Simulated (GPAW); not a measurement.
# A GW run on FeS2 (Marcasite) in GPAW, with inputs changed

Aim: change inputs of a GW run on FeS2 (Marcasite) and see what moves.

Main program and level: GPAW 26.7.0; LDA and many-body steps on it, plane waves.

Most raw output is cut from this account.

The database entry behind the starting cell differs from later determinations by our own check (an axis about 0.6 % short against later determinations), so it need not match the best structure at ambient conditions.

**1. Set-up**

Symmetry: Pnnm, No. 58, orthorhombic system. The conventional cell has a = 4.440 Å, b = 5.390 Å, c = 3.370 Å, α = 90.00°, β = 90.00°, γ = 90.00°. Nearest to Fe lie 6 S at 2.21 to 2.24 Å. Nearest to S lie 3 Fe at 2.21 to 2.24 Å and 1 S at 2.25 Å. Farther neighbours and most contacts between anions are not listed.

Structure file:

```
Fe S
1.0
     4.44000    0.00000    0.00000
     0.00000    5.39000    0.00000
     0.00000    0.00000    3.37000
Fe S
2 4
Direct
  0.00000 0.00000 0.00000
  0.50000 0.50000 0.50000
  0.20300 0.37500 0.00000
  0.29700 0.87500 0.50000
  0.79700 0.62500 0.00000
  0.70300 0.12500 0.50000
```

The cell and positions come from the Crystallography Open Database and are kept as given unless a step says otherwise.

**2. Base**

This step: GPAW 26.7.0; G0W0 on LDA, plane waves, PAW.

G0W0 replaces the xc potential by the self-energy, built once from these orbitals. Only a window of levels is corrected, while the sums run over the empty bands that the input names.

Input file run.py:

```python
import json
import numpy as np
from gpaw.mpi import world
from gpaw.response.g0w0 import G0W0

gw = G0W0('full.gpw',
    filename='gw',
    kpts=[0, 4, 5],
    bands=(18, 22),
    ecut=65,
    nbands=95,
    integrate_gamma='WS',
    ppa=True)
gw.calculate()
res = {mode: {k: v for k, v in r.items() if k != 'sigma_eskwn'}
       for mode, r in gw.all_results.items()}

if world.rank == 0:
    with open('result.json', 'w') as f:
        json.dump(res, f, default=lambda x: x.tolist())
```

Launch:

```
$ mpirun -n 4 gpaw python run.py
```

It took 19 s on 4 MPI ranks of Arm Neoverse V2, shared host; peak memory 1.3 GiB; 74 s of CPU time.

Numbers from this step:

* G0W0 gap on the points computed: 1.363 eV
* least direct G0W0 gap on the computed points: 1.644 eV
* Z at the valence top: 0.7142
* Z at the conduction bottom: 0.7935
* starting gap on the mesh: 0.7702 eV
* k of the valence top: 0, 0.5, 0.25
* k of the conduction bottom: 0, 0, 0

The gap on the mesh goes from 0.77 eV to 1.36 eV, a correction of +0.59 eV.

**3. Fit frequency of the plasmon pole**

Edit run.py of step 2 so:

```diff
@@ -12,3 +12,4 @@
     integrate_gamma='WS',
-    ppa=True)
+    ppa=True,
+    E0=10.0)
 gw.calculate()
```

Launch:

```
$ mpirun -n 4 gpaw python run.py
```

Wall time 19 s (4 MPI ranks); peak memory 1.3 GiB.

Numbers from this step:

```
G0W0 gap on the points computed              : 1.379 eV
least direct G0W0 gap on the computed points : 1.662 eV
Z at the valence top                         : 0.6794
Z at the conduction bottom                   : 0.7681
starting gap on the mesh                     : 0.7702 eV
k of the valence top                         : 0, 0.5, 0.25
k of the conduction bottom                   : 0, 0, 0
```

Against G0W0 in GPAW (2×2×4 mesh, 95 bands, screening to 65 eV, Godby-Needs plasmon pole), the gap moves by +0.017 eV.

**4. Low response cutoff**

Edit run.py of step 3 so:

```diff
@@ -9,7 +9,6 @@
     bands=(18, 22),
-    ecut=65,
+    ecut=20,
     nbands=95,
     integrate_gamma='WS',
-    ppa=True,
-    E0=10.0)
+    ppa=True)
 gw.calculate()
```

Launch:

```
$ mpirun -n 4 gpaw python run.py
```

Run time: 17 s. Hardware: 4 MPI ranks; peak memory 1.3 GiB.

This step gave:

* G0W0 gap on the points computed: 1.768 eV
* least direct G0W0 gap on the computed points: 1.768 eV
* Z at the valence top: 0.7611
* Z at the conduction bottom: 0.8160
* starting gap on the mesh: 0.7702 eV
* k of the valence top: 0, 0, 0
* k of the conduction bottom: 0, 0, 0

**5. Treatment of q = 0**

Edit run.py of step 4 so:

```diff
@@ -9,5 +9,5 @@
     bands=(18, 22),
-    ecut=20,
+    ecut=65,
     nbands=95,
-    integrate_gamma='WS',
+    integrate_gamma='sphere',
     ppa=True)
```

Launch:

```
$ mpirun -n 4 gpaw python run.py
```

Run time: 18 s. Hardware: 4 MPI ranks; peak memory 1.2 GiB.

This step gave:

```
G0W0 gap on the points computed              : 1.374 eV
least direct G0W0 gap on the computed points : 1.602 eV
starting gap on the mesh                     : 0.7702 eV
k of the valence top                         : 0, 0.5, 0.25
k of the conduction bottom                   : 0, 0, 0
```

Against G0W0 in GPAW (2×2×4 mesh, 95 bands, screening to 65 eV, Godby-Needs plasmon pole), the gap moves by +0.011 eV.

**6. Fewer bands**

Edit run.py of step 5 so:

```diff
@@ -10,4 +10,4 @@
     ecut=65,
-    nbands=95,
-    integrate_gamma='sphere',
+    nbands=40,
+    integrate_gamma='WS',
     ppa=True)
```

Launch:

```
$ mpirun -n 4 gpaw python run.py
```

The job ended after 9.5 s (4 MPI ranks; peak memory 1.1 GiB).

Numbers from this step:

- G0W0 gap on the points computed: 1.453 eV
- least direct G0W0 gap on the computed points: 1.830 eV
- Z at the valence top: 0.6880
- Z at the conduction bottom: 0.6895
- starting gap on the mesh: 0.7702 eV
- k of the valence top: 0, 0.5, 0.25
- k of the conduction bottom: 0, 0.5, 0.5

**7. Correction for sheets without truncation**

Edit run.py of step 6 so:

```diff
@@ -10,5 +10,6 @@
     ecut=65,
-    nbands=40,
-    integrate_gamma='WS',
-    ppa=True)
+    nbands=95,
+    integrate_gamma='sphere',
+    ppa=True,
+    q0_correction=True)
 gw.calculate()
```

Launch:

```
$ mpirun -n 4 gpaw python run.py
```

The job ended after 12 s (4 MPI ranks; peak memory 0.58 GiB).

The run stopped with an error after 12 s.

The fault put into this input: correction for sheets without truncation.

**8. Response cutoff of 2 eV**

Edit run.py of step 7 so:

```diff
@@ -9,7 +9,6 @@
     bands=(18, 22),
-    ecut=65,
-    nbands=95,
-    integrate_gamma='sphere',
-    ppa=True,
-    q0_correction=True)
+    ecut=2,
+    nbands=40,
+    integrate_gamma='WS',
+    ppa=True)
 gw.calculate()
```

Launch:

```
$ mpirun -n 4 gpaw python run.py
```

It took 14 s on 4 MPI ranks; peak memory 0.96 GiB.

The run stopped with an error after 14 s.

The program's words: ValueError: zero-size array to reduction operation maximum which has no identity

The fault put into this input: response cutoff of 2 eV.

**9. The runs together**

Times are wall times on 4 MPI ranks of Arm Neoverse V2, shared host, good to a factor of about two.

```csv
run,mesh,bands,screening cutoff (eV),DFT gap (eV),gap on the mesh (eV),direct (eV),time
base,2×2×4,95,65,0.770,1.363,1.644,19 s
fit frequency of the plasmon pole,2×2×4,95,65,0.770,1.379,1.662,19 s
low response cutoff,2×2×4,95,20,0.770,1.768,1.768,17 s
treatment of q = 0,2×2×4,95,65,0.770,1.374,1.602,18 s
fewer bands,2×2×4,40,65,0.770,1.453,1.830,9.5 s
```

**10. What came out**

```json
{"base": "1.363 eV", "fit frequency of the plasmon pole": "1.379 eV", "low response cutoff": "1.768 eV", "treatment of q = 0": "1.374 eV", "fewer bands": "1.453 eV", "known limits": "not at the basis limit; no spin polarisation; d states lean on the start; coarse k mesh"}
```

What this shows: Fit frequency of the plasmon pole: +0.017 eV against base (keys changed: E0). Low response cutoff: +0.405 eV against base (keys changed: ecut_chi). Treatment of q = 0: +0.011 eV against base (keys changed: integrate_gamma). Fewer bands: +0.091 eV against base (keys changed: nbands). Bands and cutoff are finite, so the gap is not at the basis limit. The miss can reach some tenths of an eV and take either sign; the mesh is an error of its own. These stock PAW sets were not made for GW. In the G0W0 runs levels were corrected at 3 k points alone, so a gap called «on the mesh» is the least over those, and an edge elsewhere would be missed. The 2×2×4 mesh is coarse for this cell, which bears on the long-range parts of exchange and screening. The runs have no spin polarisation. For a closed low-spin shell that is the natural state; where a d or f shell is open it is a constraint, and the gap is then not the crystal's own. With d states at the gap, one-shot GW leans hard on its start.

[Paths, hosts, dates, memory and timing lines, banners, echoed tables and standing remarks are left out of the program output.]

[Logs are printed without paths, hosts, clocks, repeated set-up lines and the standing remarks that a program may print on its own settings, such as how far it seeks lower states.]

[Runs of the session that timed out or met a known fault of the program may be left out.]

[Hosts, paths, dates, database ids (printed as entryN), source tags and the programs' standing remarks are cut or masked in the printed files.]
